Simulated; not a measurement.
# Cs2CoAgF6 (Fm-3m): G0W0 on DFT+U starts

Wanted: the sensitivity of G0W0 for Cs2CoAgF6 (Fm-3m) to the U on Co d.

Program: an electronic-structure code. Level of theory: G0W0 on a series of starts, plane waves, PAW. Results are calculated unless marked as measured.

In doubt: one-shot GW on d or f shells is unsure, so the values of those runs are not to be relied on.

## Step 1: The starting structure

It takes space group Fm-3m (No. 225, cubic). Conventional cell: a = 8.946 Å, b = 8.946 Å, c = 8.946 Å, α = 90.00°, β = 90.00°, γ = 90.00°. Nearest to Cs lie 12 F at 3.18 Å. Co has 6 F at 1.90 Å nearest. Nearest to Ag lie 6 F at 2.57 Å. Nearest to F lie 1 Co at 1.90 Å and 1 Ag at 2.57 Å and 4 Cs at 3.18 Å. Farther neighbours and most contacts between anions are not listed.

The cell is the Materials Project's (PBE, PBE+U or r2SCAN) relaxed one; the ions were relaxed with PBE or PBE+U in the database cell. Spin-orbit coupling is left out unless a step names it.

## Step 2: Start PBE

Now the one-shot GW correction: screening in the RPA, then the self-energy of the levels asked for. This step takes PAW set soft_1 files.

This step: G0W0 on PBE, plane waves, PAW; PAW set soft_1.

The input, input.yaml:

```yaml
crystal:
  lattice:
    - [0.0, 4.4729692616, 4.4729692616]
    - [4.4729692616, 0.0, 4.4729692616]
    - [4.4729692616, 4.4729692616, 0.0]
  atoms:
    - { symbol: Cs, position: [0.25, 0.25, 0.25] }
    - { symbol: Cs, position: [0.75, 0.75, 0.75] }
    - { symbol: Co, position: [0.0, 0.0, 0.0] }
    - { symbol: Ag, position: [0.5, 0.5, 0.5] }
    - { symbol: F, position: [0.212751416, 0.212751416, 0.787248584] }
    - { symbol: F, position: [0.212751416, 0.787248584, 0.787248584] }
    - { symbol: F, position: [0.787248584, 0.787248584, 0.212751416] }
    - { symbol: F, position: [0.212751416, 0.787248584, 0.212751416] }
    - { symbol: F, position: [0.787248584, 0.212751416, 0.787248584] }
    - { symbol: F, position: [0.787248584, 0.212751416, 0.212751416] }
kpoints:
  mp_grid: { grid: [2, 2, 2] }
hamiltonian:
  xc: pbe
  pseudopotentials: { kind: paw, paw: { folder: soft_1 } }
scf:
  occupations: { method: fixed }
gw:
  n_empty_bands: 746
  ecut_chi: 150.0
  qp_bands: [v3, c3]
  qp_kpoints: band_edges
  screening: { model: contour_deformation }
```

Launch:

```
> dft run input.yaml --threads 2 --pin off --max-ram 92160MiB --backend cuda --events-out ev --progress --plain --runs-dir out --devices 1 --max-vram 13GiB
```

Numbers of over 12 decimals in the logs are rounded to 6 here.

The log of the run:

```text
GPUs: using 1 of 1 available (devices: 1).
Engine: dft, x86_64-unknown-linux-gnu
Pseudopotentials: kind: paw
Pseudopotential: Cs, paw, valence charge 9, recommended cutoff 420 eV (normal), soft_1/Cs.paw
Pseudopotential: Co, paw, valence charge 17, recommended cutoff 420 eV (normal), soft_1/Co.paw
Pseudopotential: Ag, paw, valence charge 19, recommended cutoff 420 eV (normal), soft_1/Ag.paw
Pseudopotential: F, paw, valence charge 7, recommended cutoff 420 eV (normal), soft_1/F.paw
Functional definition: PBE
  parameter kappa = 0.804
  parameter beta = 0.066725
  exchange = pbe_x(kappa = kappa, mu = beta*pi^2/3)
  correlation = pbe_c(beta = beta)
device memory: the entry about to start is reckoned to put 2.8 GiB on a device that reports 35.6 GiB free (of which the cap on the GPU budget leaves the run 13.0 GiB)
GPU FFT provider: cuFFT
GPU libraries: cuBLAS 13.8.2, cuFFT 12.4.0, cuSOLVER 12.3.4
Crystal: 10 atoms, lattice volume = 178.985 Å³
Basis set: ecut = 420 eV, 3479 PW (Γ)
Bands: 58, of which v1, the nominal top of the filled ones, is band 48 counted from 1 (47 counted from 0)
Symmetry: 48 space group operations
Space group: Fm-3m (ITA 225), of the structure as read, at distance tolerance 5.6e-5 Å
k-points: 3 of 8
Non-local potential: Cs, projectors of the file, l = 0: 3, l = 1: 2, l = 2: 2, l = 3: 2
Non-local potential: Co, projectors of the file, l = 0: 3, l = 1: 2, l = 2: 3, l = 3: 1
Non-local potential: Ag, projectors of the file, l = 0: 3, l = 1: 2, l = 2: 2, l = 3: 1
Non-local potential: F, projectors of the file, l = 0: 2, l = 1: 2, l = 2: 1
PAW form: soft (Blöchl's): semilocal exchange-correlation on the pseudo side does not see the compensation charge
PAW one-centre angular grid: Cs, 194 points (default); XC on 64 Gauss nodes
PAW one-centre angular grid: Co, 590 points (default); XC on 64 Gauss nodes
PAW one-centre angular grid: Ag, 590 points (default); XC on 64 Gauss nodes
PAW one-centre angular grid: F, 110 points (default); XC on 64 Gauss nodes
Initial density: superposition of atomic densities (chi_scale 0.1, normalization cell, long waves kept (reshape's long-wave potential 0.01 eV rms))
Initial wavefunctions: pseudopotential atomic-orbital guess
GPU buffer pool allocated for 91125 grid points (all kernels)
GPU transforms: local potential and band sums: pruned to the plane-wave sphere, on 45×45×45
Functional: x = pbe(κ = 0.804, μ = 0.219515), c = pbe(β = 0.066725)
SCF iter   1: F=—  HF=-28937.254029 eV  |F-HF|=—  |Δ(HF+E_count)|=         —  Δρ=3.34e-1  dr2=1.62e2  ethr=3.10e-3  ⟨swp⟩=5.0  Hψ=550  notcnv=0  defer=20
preconditioner: auto → Resta (q_TF=auto, 2.459 Å⁻¹)  ε∞=5.0  [insulator: Δε(μ)=0.235 eV  Ē_g=12.372 eV  n_scr=58 (ndim 8)  ℏωp=24.8 eV  f_vac=0.014  ε∞_Penn≈5.0]
SCF iter   2: F=—  HF=-28963.262687 eV  |F-HF|=—  |Δ(HF+E_count)|=    2.60e1  Δρ=5.77e-1  dr2=5.86e2  ethr=3.10e-3  ⟨swp⟩=5.0  Hψ=533  notcnv=0  defer=17  recentre
SCF iter   3: F=—  HF=-28914.567069 eV  |F-HF|=—  |Δ(HF+E_count)|=    4.87e1  Δρ=7.84e-2  dr2=9.29e0  ethr=3.10e-3  ⟨swp⟩=3.0  Hψ=509  notcnv=0  defer=22
SCF iter   4: F=—  HF=-28913.239306 eV  |F-HF|=—  |Δ(HF+E_count)|=    1.33e0  Δρ=3.44e-2  dr2=1.48e0  ethr=3.10e-3  ⟨swp⟩=2.0  Hψ=249  notcnv=0  defer=24
SCF iter   5: F=—  HF=-28912.999620 eV  |F-HF|=—  |Δ(HF+E_count)|=   2.40e-1  Δρ=1.68e-2  dr2=3.94e-1  ethr=1.54e-3  ⟨swp⟩=2.0  Hψ=301  notcnv=0  defer=24
SCF iter   6: F=—  HF=-28912.980255 eV  |F-HF|=—  |Δ(HF+E_count)|=   1.94e-2  Δρ=8.64e-3  dr2=1.28e-1  ethr=4.11e-4  ⟨swp⟩=2.0  Hψ=207  notcnv=0  defer=24
SCF iter   7: F=—  HF=-28912.969056 eV  |F-HF|=—  |Δ(HF+E_count)|=   1.12e-2  Δρ=2.11e-3  dr2=1.29e-2  ethr=1.33e-4  ⟨swp⟩=2.0  Hψ=187  notcnv=0  defer=24
SCF iter   8: F=—  HF=-28912.966948 eV  |F-HF|=—  |Δ(HF+E_count)|=   2.11e-3  Δρ=1.13e-3  dr2=2.61e-3  ethr=1.35e-5  ⟨swp⟩=2.0  Hψ=231  notcnv=0  defer=24
[...]
SCF 1 converged in 13 iterations: F = -28912.966120 eV  dr2 = 5.82e-8
[...]
device memory: the entry about to start is reckoned to put 3.4 GiB on a device that reports 35.5 GiB free (of which the cap on the GPU budget leaves the run 13.0 GiB)
NSCF: frozen V_eff on 3 k-points
[...]
device memory: the entry about to start is reckoned to put 4.4 GiB on a device that reports 35.6 GiB free (of which the cap on the GPU budget leaves the run 13.0 GiB)
NSCF: frozen V_eff on 3 k-points
G₀W₀ screening: q 1/3
[... further progress lines ...]
device memory: the entry about to start is reckoned to put 1.2 GiB on a device that reports 35.5 GiB free (of which the cap on the GPU budget leaves the run 13.0 GiB)
NSCF: frozen V_eff on 1 k-points
device memory: the entry about to start is reckoned to put 1.2 GiB on a device that reports 35.5 GiB free (of which the cap on the GPU budget leaves the run 13.0 GiB)
NSCF: frozen V_eff on 1 k-points
SCF converged after 13 iterations
Free energy (F): -28912.966120 eV
Harris-Foulkes:  -28912.966120 eV  (|F-HF|=2.42e-8)
Internal energy: -28912.966120 eV  (E = F + TS)
E sigma→0 (E₀):  -28912.966120 eV
Fermi energy:    5.509118 eV
--- Per-component energies (eV) ---
  E_band       = -1078.890986
  E_kinetic    = 2227.280593
  E_local      = -12633.847145  (includes V_loc(G=0)·N_el)
  E_nonlocal   = 1035.742058
  E_hartree    = 5488.395610
  E_xc         = -1069.418485
  E_vxc        = -1183.367540  (∫ρ·V_xc dr)
  E_paw        = -16875.839742  (= ΣΔE_a)
  E_vpaw       = -1501.490800  (= ΣTr[D̂ρ^β])
  E_aug_tail   = 0.004478  (compensation charges beyond the density's cutoff)
  E_ewald      = -7085.283487
  E_smearing   = -0.000000  (= −TS)
  E_closure    = 0.000000  (closes the sum)
  Σ components = -28912.966120   (vs F -28912.966120, Δ=0.00e0)
--- Band table (eV) ---
  k-point 0: bands = [... 44 lower, 3.5984, 5.5091, 5.5091, 5.5091, 7.2117, 7.2117, 7.8805, 11.5564, ... 6 higher]
  k-point 1: bands = [... 44 lower, 4.0302, 5.4297, 5.4722, 5.4722, 6.9256, 6.9256, 8.6933, 11.8203, ... 6 higher]
  k-point 2: bands = [... 44 lower, 3.6783, 5.4333, 5.4855, 5.4855, 6.3504, 7.2159, 9.3640, 11.5607, ... 6 higher]
--- G₀W₀: contour deformation, 8 samples at zero and on the imaginary axis and 1 off it, 8 q-points, 746 empty bands' worth ---
  eigenvalues of the whole cell's RPA ε∞ on this k-mesh (on a slab, of 1 + 4πα/V) = 3.1634, 3.1634, 3.1634; static W/v taken at q = 0 is 0.316119
  bands read: the sum over 794 bands ends inside a degenerate multiplet in 1 slot, whose members it reads at an even weight; the widest, k=0: bands 794 to 795 (counted from 1) at 1/2 each
  gw.qp_kpoints: band_edges: 3 of 3 stored k-points solved, in 1 pass; an edge of the gap read off the rows below is read off those points alone
  `?` marks the rows in doubt; gw_qp.tsv's column doubts and the gw_qp event give each row's grounds
    ik  band        ε_KS         Σx   Σc(E_QP)       V_xc       Z   E_QP_lin       E_QP  E_QP is
     0    46      5.5091   -41.8539     8.5317   -32.7430  0.6351     4.9063     4.9300  root
     0    47      5.5091   -41.8539     8.5317   -32.7430  0.6351     4.9063     4.9300  root
     0    48      5.5091   -41.8539     8.5317   -32.7430  0.6351     4.9063     4.9300  root
     0    49      7.2117   -24.7632    -6.4286   -32.7324  0.6527     8.9081     8.7523  root ?
     0    50      7.2117   -24.7632    -6.4286   -32.7324  0.6527     8.9081     8.7523  root ?
     0    51      7.8805    -7.6208    -4.2591   -12.6427  0.7946     8.6594     8.6432  root
     1    46      5.4297   -41.9900     8.6758   -32.7757  0.6267     4.8677     4.8911  root
     1    47      5.4722   -41.9550     8.6260   -32.7723  0.6306     4.8924     4.9155  root
     1    48      5.4722   -41.9550     8.6260   -32.7723  0.6306     4.8924     4.9155  root
     1    49      6.9256   -23.5620    -6.8050   -31.9931  0.6571     8.6898     8.5517  root ?
     1    50      6.9256   -23.5620    -6.8050   -31.9931  0.6571     8.6898     8.5517  root ?
     1    51      8.6933    -9.1582    -4.3229   -14.2892  0.7588     9.5299     9.5014  root
     2    46      5.4333   -41.9381     8.6262   -32.7606  0.6285     4.8577     4.8820  root
     2    47      5.4855   -42.1477     8.6712   -32.9229  0.6304     4.9095     4.9319  root
     2    48      5.4855   -42.1477     8.6712   -32.9229  0.6304     4.9095     4.9319  root
     2    49      6.3504   -19.7110    -6.3404   -27.5837  0.6951     7.9707     7.8828  root
     2    50      7.2159   -24.7895    -6.4427   -32.7748  0.6524     8.9160     8.7585  root ?
     2    51      9.3640   -13.0444    -4.9849   -19.2627  0.6439    10.3226    10.5974  root ?
```

Run time: 16 s. Hardware: 1 × NVIDIA H100 80GB HBM3 (shared by 6 runs) with 2 threads of AMD EPYC 7R13 (Zen 3), shared host; peak memory 1.6 GiB; 15 s of CPU time.

The column dr2 measures how far the density is from self-consistency, as an energy; F and HF (Harris–Foulkes) agree once it is small.

Numbers from this step:

```yaml
bands_summed: 794
rpa_eps_infinity_on_this_mesh_eigenvalues: 3.163, 3.163, 3.163
plane_waves_in_the_screening_matrix: 725
q_points_in_the_mesh: 8
g0w0_gap_on_the_mesh: 2.951 eV
k_of_the_valence_top: 0, -0.5, -0.5
k_of_the_conduction_bottom: 0, -0.5, -0.5
starting_gap_on_the_mesh: 0.8413 eV
z_at_the_valence_top: 0.6304
z_at_the_conduction_bottom: 0.6951
least_direct_g0w0_gap_on_the_computed_points: 2.951 eV
```

The gap on the mesh goes from 0.84 eV to 2.95 eV, a correction of +2.11 eV, though a band edge has moved to another state.

## Step 3: Start PBE+U(Co-d,4)

A Hubbard term shifts the chosen shell in the start, and with it the screening and the orbitals.

This step: G0W0 on PBE+U, plane waves, PAW; PAW set soft_1.

input.yaml: that of step 2 with these lines changed.

```diff
@@ -20,2 +20,5 @@
   xc: pbe
+  hubbard:
+    projectors: ortho-atomic
+    sites: [{ species: Co, l: d, u_eff: 4.0 }]
   pseudopotentials: { kind: paw, paw: { folder: soft_1 } }
```

The log of the run:

```text
GPUs: using 1 of 1 available (devices: 1).
[...]
GPU FFT provider: cuFFT
GPU libraries: cuBLAS 13.8.2, cuFFT 12.4.0, cuSOLVER 12.3.4
Crystal: 10 atoms, lattice volume = 178.985 Å³
Basis set: ecut = 420 eV, 3479 PW (Γ)
Bands: 58, of which v1, the nominal top of the filled ones, is band 48 counted from 1 (47 counted from 0)
Symmetry: 48 space group operations
[...]
k-points: 3 of 8
[...]
GPU buffer pool allocated for 91125 grid points (all kernels)
[...]
SCF iter   1: F=—  HF=-28935.117045 eV  |F-HF|=—  |Δ(HF+E_count)|=         —  Δρ=3.41e-1  dr2=1.70e2  ethr=3.10e-3  ⟨swp⟩=5.0  Hψ=550  notcnv=0  defer=20
[...]
SCF iter  14: F=-28911.280676 eV  HF=-28911.280676 eV  |F-HF|=9.08e-9  |Δ(HF+E_count)|=   5.73e-8  Δρ=4.30e-6  dr2=4.18e-8  ethr=1.04e-10  ⟨swp⟩=10.3  Hψ=672  notcnv=0
SCF 1 converged in 14 iterations: F = -28911.280676 eV  dr2 = 4.18e-8
[...]
Occupation matrices written to <dir>
[...]
0    46      3.9988   -37.7607     6.8804   -30.2183  0.6987     3.3218     3.3368  root
     0    47      3.9988   -37.7607     6.8804   -30.2183  0.6987     3.3218     3.3368  root
     0    48      3.9988   -37.7607     6.8804   -30.2183  0.6987     3.3218     3.3368  root
     0    49      7.4004   -24.4735    -6.5318   -32.3350  0.6612     8.8270     8.7302  root
     0    50      7.4004   -24.4735    -6.5318   -32.3350  0.6612     8.8270     8.7302  root
     0    51      7.9053    -7.5903    -4.2128   -12.6087  0.8036     8.7265     8.7109  root
     1    46      3.7899   -38.2620     7.3178   -30.5442  0.6873     3.3845     3.3899  root
     1    47      4.0833   -35.1578     5.2706   -28.5569  0.7202     2.6724     2.7530  root
[...]
2    48      3.8484   -37.8892     6.7608   -30.4005  0.6955     3.1002     3.1205  root
     2    49      6.5476   -19.2870    -6.3804   -26.9362  0.7076     7.8695     7.8164  root
     2    50      7.4035   -24.4945    -6.5424   -32.3697  0.6609     8.8338     8.7363  root
     2    51      9.4204   -13.2245    -5.2668   -19.4431  0.6707    10.4298    10.3722  root
[key lines of the parts left out:]
SCF converged after 14 iterations
Free energy (F): -28911.280676 eV
Fermi energy:    4.083340 eV
```

Wall time 13 s (1 × NVIDIA H100 80GB HBM3 (shared by 6 runs) with 2 threads); peak memory 1.6 GiB.

Numbers from this step:

```
bands summed                                 : 794
RPA ε∞ on this mesh (eigenvalues)            : 3.038, 3.038, 3.038
plane waves in the screening matrix          : 725
q-points in the mesh                         : 8
G0W0 gap on the mesh                         : 4.411 eV
k of the valence top                         : 0, -0.5, -0.5
k of the conduction bottom                   : 0, -0.5, -0.5
starting gap on the mesh                     : 2.464 eV
Z at the valence top                         : 0.6840
Z at the conduction bottom                   : 0.7076
least direct G0W0 gap on the computed points : 4.411 eV
```

Against the run with 2×2×2 mesh, 746 empty bands, screening to 150 eV, PAW set soft_1 files on PBE, the gap moves by +1.46 eV, while the start moved by +1.62 eV.

## Step 4: Start PBE+U(Co-d,8)

input.yaml: that of step 3 with these lines changed.

```diff
@@ -22,3 +22,3 @@
     projectors: ortho-atomic
-    sites: [{ species: Co, l: d, u_eff: 4.0 }]
+    sites: [{ species: Co, l: d, u_eff: 8.0 }]
   pseudopotentials: { kind: paw, paw: { folder: soft_1 } }
```

The log of the run:

```text
GPUs: using 1 of 1 available (devices: 1).
[...]
GPU FFT provider: cuFFT
GPU libraries: cuBLAS 13.8.2, cuFFT 12.4.0, cuSOLVER 12.3.4
Crystal: 10 atoms, lattice volume = 178.985 Å³
Basis set: ecut = 420 eV, 3479 PW (Γ)
Bands: 58, of which v1, the nominal top of the filled ones, is band 48 counted from 1 (47 counted from 0)
Symmetry: 48 space group operations
[...]
k-points: 3 of 8
[...]
2    47      3.8000   -35.2005     4.7848   -28.9871  0.7170     2.2641     2.3714  root ?
     2    48      3.8123   -35.3825     5.2443   -28.6787  0.7188     2.2346     2.3527  root ?
     2    49      6.7849   -18.7548    -6.4124   -26.0763  0.7141     7.7169     7.6940  root
     2    50      7.6323   -24.1412    -6.6683   -31.8161  0.6649     8.6829     8.6389  root
     2    51      9.4872   -13.4686    -5.2620   -19.6810  0.7008    10.5221    10.4375  root
[key lines of the parts left out:]
SCF converged after 15 iterations
Free energy (F): -28909.677895 eV
Fermi energy:    4.143149 eV
```

Elapsed: 17 s, on 1 × NVIDIA H100 80GB HBM3 (shared by 6 runs) with 2 threads; peak memory 1.5 GiB; 16 s of CPU time.

Numbers from this step:

```
bands summed                                 : 794
RPA ε∞ on this mesh (eigenvalues)            : 2.916, 2.916, 2.916
plane waves in the screening matrix          : 725
G0W0 gap on the mesh                         : 4.979 eV
k of the valence top                         : 0, 0, -0.5
k of the conduction bottom                   : 0, -0.5, -0.5
starting gap on the mesh                     : 2.642 eV
least direct G0W0 gap on the computed points : 5.323 eV
```

Against the run with 2×2×2 mesh, 746 empty bands, screening to 150 eV, PAW set soft_1 files on PBE+U(Co-d,4), the gap moves by +0.57 eV, while the start moved by +0.18 eV.

## Step 5: Start PBE+U(Co-d,10)

input.yaml: that of step 4 with these lines changed.

```diff
@@ -22,3 +22,3 @@
     projectors: ortho-atomic
-    sites: [{ species: Co, l: d, u_eff: 8.0 }]
+    sites: [{ species: Co, l: d, u_eff: 10.0 }]
   pseudopotentials: { kind: paw, paw: { folder: soft_1 } }
```

The log of the run:

```text
GPUs: using 1 of 1 available (devices: 1).
[...]
GPU FFT provider: cuFFT
GPU libraries: cuBLAS 13.8.2, cuFFT 12.4.0, cuSOLVER 12.3.4
Crystal: 10 atoms, lattice volume = 178.985 Å³
Basis set: ecut = 420 eV, 3479 PW (Γ)
Bands: 58, of which v1, the nominal top of the filled ones, is band 48 counted from 1 (47 counted from 0)
Symmetry: 48 space group operations
[...]
k-points: 3 of 8
[...]
2    47      3.8511   -35.3983     5.2049   -28.6681  0.7269     2.2075     2.3259  root ?
     2    48      3.8585   -35.2267     4.7788   -28.9287  0.7255     2.2283     2.3393  root ?
     2    49      6.9246   -18.4233    -6.4178   -25.5311  0.7178     7.6268     7.6146  root
     2    50      7.7698   -23.9355    -6.7396   -31.4664  0.6669     8.5854     8.5609  root
     2    51      9.5267   -13.6348    -5.2636   -19.8414  0.7029    10.5404    10.4697  root
[key lines of the parts left out:]
SCF converged after 14 iterations
Free energy (F): -28908.912986 eV
Fermi energy:    4.176081 eV
```

Wall time 19 s (1 × NVIDIA H100 80GB HBM3 (shared by 6 runs) with 2 threads); peak memory 1.5 GiB.

This step gave:

```yaml
bands_summed: 794
rpa_eps_infinity_on_this_mesh_eigenvalues: 2.855, 2.855, 2.855
plane_waves_in_the_screening_matrix: 725
g0w0_gap_on_the_mesh: 4.922 eV
k_of_the_valence_top: 0, 0, -0.5
k_of_the_conduction_bottom: 0, -0.5, -0.5
starting_gap_on_the_mesh: 2.749 eV
least_direct_g0w0_gap_on_the_computed_points: 5.275 eV
```

Against the run with 2×2×2 mesh, 746 empty bands, screening to 150 eV, PAW set soft_1 files on PBE+U(Co-d,8), the gap moves by −0.06 eV, while the start moved by +0.11 eV.

## Step 6: The series

All with 2×2×2 mesh, 746 empty bands, screening to 150 eV, PAW set soft_1 files. Times are wall times on 1 × NVIDIA H100 80GB HBM3 (shared by 6 runs) with 2 threads of AMD EPYC 7R13 (Zen 3), shared host, good to a factor of about two.

| U on Co d (eV) | starting gap (eV) | G0W0 gap (eV) | shift (eV) | mean RPA ε∞ | time |
| --- | --- | --- | --- | --- | --- |
| 0 | 0.84 | 2.95 | +2.11 | 3.16 | 16 s |
| 4 | 2.46 | 4.41 | +1.95 | 3.04 | 13 s |
| 8 | 2.64 | 4.98 | +2.34 | 2.92 | 17 s |
| 10 | 2.75 | 4.92 | +2.17 | 2.85 | 19 s |

## Step 7: Summary of results

| Item | Value |
| --- | --- |
| PBE | start 0.84 eV, G0W0 2.95 eV |
| PBE+U(Co-d,4) | start 2.46 eV, G0W0 4.41 eV |
| PBE+U(Co-d,8) | start 2.64 eV, G0W0 4.98 eV |
| PBE+U(Co-d,10) | start 2.75 eV, G0W0 4.92 eV |
| known limits | not at the basis limit; no spin polarisation; d shell near the gap, gap tends to lie low; d states lean on the start; no spin-orbit coupling; coarse k mesh |

In words: From 0 to 10 eV the starting gap changes by +1.91 eV and the G0W0 gap by +1.97 eV, while the mean ε∞ goes from 3.16 to 2.85. The correction stays positive over the whole series, so no start here reproduces itself. Bands and cutoff are finite, so the gap is not at the basis limit. The miss can reach some tenths of an eV and take either sign; the mesh is an error of its own. The 2×2×2 mesh is coarse for this cell (its supercell is 13 Å along the shortest edge). The RPA ε∞ on it, from the PBE start, is 3.16; such meshes misread the long-range screening, most where the gap is narrow. The runs have no spin polarisation. For a closed low-spin shell that is the natural state; where a d or f shell is open it is a constraint, and the gap is then not the crystal's own. A d shell, filled or nearly so, lies near the gap. One-shot GW converges very slowly in bands there, not always from below, and on a semilocal start the gap tends to come out low; starts rich in exact exchange can overshoot instead. With d states at the gap, one-shot GW leans hard on its start. The many-body steps are scalar-relativistic: spin-orbit coupling is not in them.

[Paths, hosts, dates, memory and timing lines, banners, echoed tables and standing remarks are left out of the program output.]

[Logs are printed without paths, hosts, clocks, repeated set-up lines and the standing remarks that a program may print on its own settings, such as how far it seeks lower states.]

[Runs of the session that timed out or met a known fault of the program may be left out.]

[Cells called generated may have been cut or substituted from an entry of the Crystallography Open Database or the Materials Project.]

[Hosts, paths, dates, database ids (printed as entryN), source tags and the programs' standing remarks are cut or masked in the printed files.]
